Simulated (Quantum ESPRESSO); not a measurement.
# Grüneisen parameters and expansion of MgS (Fm-3m)

Aim: how the vibrations of MgS shift with volume, and the expansion that follows.

What experiment has found for this phase:
- heat capacity C_P per formula unit 45.6 J/mol/K near room temperature (given in “High-Throughput Prediction of Finite-Temperature Properties using the Quasi-Harmonic Approximation”, 2016, arXiv:1603.06924)

Method: DFT PBE+D3(BJ), scalar-relativistic, plane waves, GBRV ultrasoft pseudopotentials, in Quantum ESPRESSO 7.5.

## 1. Set-up

It takes space group Fm-3m (No. 225, cubic). Conventional cell: a = 5.203 Å, b = 5.203 Å, c = 5.203 Å, α = 90.00°, β = 90.00°, γ = 90.00°. Nearest to Mg lie 6 S at 2.60 Å. S has 6 Mg at 2.60 Å nearest. Farther neighbours and most contacts between anions are not listed.

## 2. Probe on a coarse mesh

Before spending time, one coarse run tells the gap and the pressure of the starting cell.

Input file probe.in:

```
&control
   calculation = 'scf'
   prefix = 'x'
   outdir = './tmp'
   pseudo_dir = './pseudo'
   tprnfor = .true.
   tstress = .true.
   verbosity = 'high'
/
&system
   ibrav = 0
   nat = 2
   ntyp = 2
   ecutwfc = 45.0
   ecutrho = 270.0
   occupations = 'smearing'
   smearing = 'gaussian'
   degauss = 0.01
   vdw_corr = 'grimme-d3'
   dftd3_version = 4
   dftd3_threebody = .false.
/
&electrons
   conv_thr = 1.0d-07
   mixing_beta = 0.7
   electron_maxstep = 100
/
ATOMIC_SPECIES
 Mg     24.3050  Mg.upf
 S      32.0600  S.upf
CELL_PARAMETERS angstrom
     0.000000000    2.601650000    2.601650000
     2.601650000    0.000000000    2.601650000
     2.601650000    2.601650000    0.000000000
ATOMIC_POSITIONS crystal
 Mg     0.000000000   0.000000000   0.000000000
 S      0.500000000   0.500000000   0.500000000
K_POINTS automatic
 6 6 6 0 0 0
```

On the command line:

```console
$ OMP_NUM_THREADS=1 mpirun -n 4 pw.x -nk 4 -in probe.in > probe.out
```

What it wrote:

```text
Program PWSCF v.7.5

     This program is part of the open-source Quantum ESPRESSO suite
     for quantum simulation of materials; please cite
         "P. Giannozzi et al., J. Phys.:Condens. Matter 21 395502 (2009);
         "P. Giannozzi et al., J. Phys.:Condens. Matter 29 465901 (2017);
         "P. Giannozzi et al., J. Chem. Phys. 152 154105 (2020);
     in publications or presentations arising from this work. More details at

     Message from routine setup:
     using ibrav=0 with symmetry is DISCOURAGED, use correct ibrav instead

     G-vector sticks info
     --------------------
     sticks:   dense  smooth     PW     G-vecs:    dense   smooth      PW
     Sum         913     595    187                17933     9721    1687

     Using Slab Decomposition

     bravais-lattice index     =            0
     lattice parameter (alat)  =       6.9528  a.u.
     unit-cell volume          =     237.6694 (a.u.)^3
     number of atoms/cell      =            2
     number of atomic types    =            2
     number of electrons       =        16.00
     number of Kohn-Sham states=           12
     kinetic-energy cutoff     =      45.0000  Ry
     charge density cutoff     =     270.0000  Ry
     scf convergence threshold =      1.0E-07
     mixing beta               =       0.7000
     number of iterations used =            8  plain     mixing
     Exchange-correlation=  SLA  PW   PBX  PBC
                           (   1   4   3   4   0   0   0)

     celldm(1)=   6.952848  celldm(2)=   0.000000  celldm(3)=   0.000000
     celldm(4)=   0.000000  celldm(5)=   0.000000  celldm(6)=   0.000000

     crystal axes: (cart. coord. in units of alat)
               a(1) = (   0.000000   0.707107   0.707107 )
               a(2) = (   0.707107   0.000000   0.707107 )
               a(3) = (   0.707107   0.707107   0.000000 )

     reciprocal axes: (cart. coord. in units 2 pi/alat)
               b(1) = ( -0.707107  0.707107  0.707107 )
               b(2) = (  0.707107 -0.707107  0.707107 )
               b(3) = (  0.707107  0.707107 -0.707107 )

     PseudoPot. # 1 for Mg read from file:
     ./pseudo/Mg.upf
     Pseudo is Ultrasoft, Zval = 10.0
     Using radial grid of  821 points,  7 beta functions with:
                l(1) =   0
                l(2) =   0
                l(3) =   0
                l(4) =   1
                l(5) =   1
                l(6) =   2
                l(7) =   2
     Q(r) pseudized with  8 coefficients,  rinner =    1.200   1.200   1.200
                                                       1.200   1.200

     PseudoPot. # 2 for S  read from file:
     ./pseudo/S.upf
     Pseudo is Ultrasoft + core correction, Zval =  6.0
     Using radial grid of  907 points,  6 beta functions with:
                l(1) =   0
                l(2) =   0
                l(3) =   1
                l(4) =   1
                l(5) =   2
                l(6) =   2
     Q(r) pseudized with  8 coefficients,  rinner =    1.300   1.300   1.300
                                                       1.300   1.300

     atomic species   valence    mass     pseudopotential
     Mg               10.00    24.30500     Mg( 1.00)
     S                 6.00    32.06000     S ( 1.00)

     48 Sym. Ops., with inversion, found

                                    s                        frac. trans.

      isym =  1     identity

 cryst.   s( 1) = (     1          0          0      )
                  (     0          1          0      )
                  (     0          0          1      )

 cart.    s( 1) = (  1.0000000 -0.0000000  0.0000000 )
                  ( -0.0000000  1.0000000  0.0000000 )
                  ( -0.0000000  0.0000000  1.0000000 )

      isym =  2     180 deg rotation - cart. axis [0,0,1]

 cryst.   s( 2) = (     0          1         -1      )
                  (     1          0         -1      )
                  (     0          0         -1      )

 cart.    s( 2) = ( -1.0000000  0.0000000  0.0000000 )
                  (  0.0000000 -1.0000000  0.0000000 )
                  (  0.0000000 -0.0000000  1.0000000 )

      isym =  3     180 deg rotation - cart. axis [0,1,0]

 cryst.   s( 3) = (     0         -1          1      )
                  (     0         -1          0      )
                  (     1         -1          0      )

 cart.    s( 3) = ( -1.0000000 -0.0000000 -0.0000000 )
                  (  0.0000000  1.0000000 -0.0000000 )
                  (  0.0000000  0.0000000 -1.0000000 )

      isym =  4     180 deg rotation - cart. axis [1,0,0]

 cryst.   s( 4) = (    -1          0          0      )
                  (    -1          0          1      )
                  (    -1          1          0      )

 cart.    s( 4) = (  1.0000000  0.0000000 -0.0000000 )
                  ( -0.0000000 -1.0000000 -0.0000000 )
                  ( -0.0000000 -0.0000000 -1.0000000 )

      isym =  5     180 deg rotation - cart. axis [1,1,0]

 cryst.   s( 5) = (    -1          0          1      )
[...]
cart.    s( 5) = ( -0.0000000  1.0000000 -0.0000000 )
[...]
isym =  6     180 deg rotation - cart. axis [1,-1,0]

 cryst.   s( 6) = (     0         -1          0      )
[...]
cart.    s( 6) = (  0.0000000 -1.0000000 -0.0000000 )
[...]
isym =  7      90 deg rotation - cart. axis [0,0,-1]

 cryst.   s( 7) = (     0          1          0      )
[...]
cart.    s( 7) = (  0.0000000  1.0000000  0.0000000 )
[...]
isym =  8      90 deg rotation - cart. axis [0,0,1]

 cryst.   s( 8) = (     1          0         -1      )
[...]
cart.    s( 8) = ( -0.0000000 -1.0000000  0.0000000 )
[...]
isym =  9     180 deg rotation - cart. axis [1,0,1]

 cryst.   s( 9) = (    -1          1          0      )
[...]
cart.    s( 9) = (  0.0000000  0.0000000  1.0000000 )
[...]
isym = 10     180 deg rotation - cart. axis [-1,0,1]

 cryst.   s(10) = (     0          0         -1      )
[...]
cart.    s(10) = ( -0.0000000  0.0000000 -1.0000000 )
[...]
isym = 11      90 deg rotation - cart. axis [0,1,0]

 cryst.   s(11) = (     0          0          1      )
[...]
cart.    s(11) = ( -0.0000000 -0.0000000  1.0000000 )
[...]
isym = 12      90 deg rotation - cart. axis [0,-1,0]

 cryst.   s(12) = (     1         -1          0      )
[...]
11.5639  12.7351  14.1362  15.2826

     occupation numbers
     1.0000   1.0000   1.0000   1.0000   1.0000   1.0000   1.0000   1.0000
     0.0000   0.0000   0.0000   0.0000

          k = 0.3536 0.1179-0.1179 (  1218 PWs)   bands (ev):

   -68.5008 -35.2689 -35.2662 -35.2661  -5.5635   3.0789   5.2390   5.3564
    11.5375  12.7912  13.7327  15.0552

     occupation numbers
     1.0000   1.0000   1.0000   1.0000   1.0000   1.0000   1.0000   1.0000
     0.0000   0.0000   0.0000   0.0000

          k =-0.2357-0.4714 0.4714 (  1213 PWs)   bands (ev):

   -68.5007 -35.2708 -35.2668 -35.2663  -5.0407   1.8230   4.6534   5.3190
    11.3364  12.7037  14.1159  15.6429

     occupation numbers
     1.0000   1.0000   1.0000   1.0000   1.0000   1.0000   1.0000   1.0000
     0.0000   0.0000   0.0000   0.0000

          k =-0.1179-0.3536 0.3536 (  1204 PWs)   bands (ev):

   -68.5007 -35.2703 -35.2671 -35.2659  -5.1744   2.1227   4.4607   5.6175
    11.8677  12.8168  13.8191  15.4288

     occupation numbers
     1.0000   1.0000   1.0000   1.0000   1.0000   1.0000   1.0000   1.0000
     0.0000   0.0000   0.0000   0.0000

          k = 0.0000-0.2357 0.2357 (  1225 PWs)   bands (ev):

[...]
occupation numbers
[...]
k = 0.4714 0.0000-0.0000 (  1218 PWs)   bands (ev):

[...]
occupation numbers
[...]
k =-0.1179-0.5893 0.5893 (  1211 PWs)   bands (ev):

[...]
occupation numbers
[...]
k =-0.0000-0.4714 0.4714 (  1196 PWs)   bands (ev):

[...]
occupation numbers
[...]
k =-0.7071 0.0000 0.0000 (  1234 PWs)   bands (ev):

   -68.5006 -35.2709 -35.2675 -35.2675  -4.7539   2.0539   4.5588   4.5588
     9.0228  10.6261  18.2444  19.6412

     occupation numbers
     1.0000   1.0000   1.0000   1.0000   1.0000   1.0000   1.0000   1.0000
     0.0000   0.0000   0.0000   0.0000

          k =-0.2357-0.4714 0.7071 (  1216 PWs)   bands (ev):

   -68.5007 -35.2698 -35.2677 -35.2665  -5.0931   2.5563   4.0519   5.0073
    11.5263  12.8435  13.5464  16.0517

     occupation numbers
     1.0000   1.0000   1.0000   1.0000   1.0000   1.0000   1.0000   1.0000
     0.0000   0.0000   0.0000   0.0000

          k =-0.1179-0.3536 0.5893 (  1198 PWs)   bands (ev):

   -68.5006 -35.2700 -35.2683 -35.2669  -4.8186   2.3209   3.5316   4.6553
    11.5631  12.9477  14.8990  15.1400

     occupation numbers
     1.0000   1.0000   1.0000   1.0000   1.0000   1.0000   1.0000   1.0000
     0.0000   0.0000   0.0000   0.0000

          k =-0.7071 0.2357 0.0000 (  1200 PWs)   bands (ev):

   -68.5006 -35.2700 -35.2683 -35.2675  -4.7186   2.4959   3.6645   4.0284
    10.6510  12.4460  15.3817  16.0087

     occupation numbers
     1.0000   1.0000   1.0000   1.0000   1.0000   1.0000   1.0000   1.0000
     0.0000   0.0000   0.0000   0.0000

     the Fermi energy is     6.8044 ev

!    total energy              =    -149.68572289 Ry
     estimated scf accuracy    <          8.6E-09 Ry
     smearing contrib. (-TS)   =      -0.00000000 Ry
     internal energy E=F+TS    =    -149.68572289 Ry

     The total energy is F=E-TS. E is the sum of the following terms:
     one-electron contribution =     -98.58973436 Ry
     hartree contribution      =      51.16182206 Ry
     xc contribution           =     -25.49208476 Ry
     ewald contribution        =     -76.71347653 Ry
     DFT-D3 Dispersion         =      -0.05224931 Ry

     convergence has been achieved in   6 iterations

     Forces acting on atoms (cartesian axes, Ry/au):

     atom    1 type  1   force =    -0.00000000    0.00000000   -0.00000000
     atom    2 type  2   force =    -0.00000000   -0.00000000    0.00000000
     The non-local contrib.  to forces
     atom    1 type  1   force =    -0.00000000    0.00000000   -0.00000000
     atom    2 type  2   force =    -0.00000000   -0.00000000    0.00000000
     The ionic contribution  to forces
     atom    1 type  1   force =    -0.00000000   -0.00000000   -0.00000000
     atom    2 type  2   force =    -0.00000000    0.00000000   -0.00000000
     The local contribution  to forces
     atom    1 type  1   force =     0.00000000    0.00000000    0.00000000
     atom    2 type  2   force =    -0.00000000    0.00000000    0.00000000
     The core correction contribution to forces
     atom    1 type  1   force =     0.00000000    0.00000000    0.00000000
     atom    2 type  2   force =    -0.00000000    0.00000000    0.00000000
     The Hubbard contrib.    to forces
     atom    1 type  1   force =     0.00000000    0.00000000    0.00000000
     atom    2 type  2   force =     0.00000000    0.00000000    0.00000000
     The SCF correction term to forces
     atom    1 type  1   force =    -0.00000000    0.00000000    0.00000000
     atom    2 type  2   force =     0.00000000    0.00000000    0.00000000

     DFT-D3 dispersion contribution to forces:
     atom    1 type  1   force =    -0.00000000   -0.00000000    0.00000000
     atom    2 type  2   force =     0.00000000    0.00000000   -0.00000000

     Total force =     0.000000     Total SCF correction =     0.000000

     DFT-D3 dispersion Force =     0.000000

     Computing stress (Cartesian axis) and pressure

          total   stress  (Ry/bohr**3)                   (kbar)     P=      -22.38
  -0.00015212   0.00000000   0.00000000          -22.38        0.00        0.00
   0.00000000  -0.00015212   0.00000000            0.00      -22.38        0.00
   0.00000000   0.00000000  -0.00015212            0.00        0.00      -22.38

     kinetic stress (kbar)   9795.57      0.00      0.00
                                0.00   9795.57      0.00
                                0.00      0.00   9795.57

     local   stress (kbar)  -5476.56     -0.00      0.00
                               -0.00  -5476.56     -0.00
                                0.00     -0.00  -5476.56

     nonloc. stress (kbar)   5411.34     -0.00      0.00
                               -0.00   5411.34     -0.00
                                0.00     -0.00   5411.34

     hartree stress (kbar)  10555.51     -0.00      0.00
                               -0.00  10555.51      0.00
                                0.00      0.00  10555.51

     exc-cor stress (kbar)  -2035.04      0.00     -0.00
                                0.00  -2035.04     -0.00
                               -0.00     -0.00  -2035.04

     corecor stress (kbar)  -2413.02     -0.00     -0.00
                               -0.00  -2413.02     -0.00
                               -0.00     -0.00  -2413.02

     ewald   stress (kbar) -15827.23      0.00      0.00
                                0.00 -15827.23      0.00
                                0.00      0.00 -15827.23

     hubbard stress (kbar)      0.00      0.00      0.00
                                0.00      0.00      0.00
                                0.00      0.00      0.00

     DFT-D   stress (kbar)    -32.96      0.00     -0.00
[...]
XDM     stress (kbar)      0.00      0.00      0.00
[...]
dft-nl  stress (kbar)      0.00      0.00      0.00
                                0.00      0.00      0.00
                                0.00      0.00      0.00

     TS-vdW  stress (kbar)      0.00      0.00      0.00
                                0.00      0.00      0.00
                                0.00      0.00      0.00

     MDB     stress (kbar)      0.00      0.00      0.00
                                0.00      0.00      0.00
                                0.00      0.00      0.00

     3D-RISM stress (kbar)      0.00      0.00      0.00
                                0.00      0.00      0.00
                                0.00      0.00      0.00

     Writing all to output data dir ./tmp/x.save/ :
     XML data file, charge density, pseudopotentials, collected wavefunctions

   JOB DONE.
```

Run time: 2.2 s. Hardware: 4 MPI ranks of Intel Xeon 6975P-C (Granite Rapids), shared host; 8 s of CPU time.

Numbers from this step:

```
volume per atom   : 17.61 Å³
pressure          : -2.238 GPa
gap on the k-mesh : 2.786 eV
```

The start is under -2.2 GPa at this level and looks like an insulator or semiconductor on this mesh.

[end of part 1 of 9]

[Logs are printed without paths, hosts, clocks, repeated set-up lines and the standing remarks that a program may print on its own settings, such as how far it seeks lower states.]

[Hosts, paths, dates, database ids (printed as entryN), source tags and the programs' standing remarks are cut or masked in the printed files.]

[A step with changed settings may run another functional than the one named; its input shows which.]

[Of the runs on displaced cells, only some may be shown.]
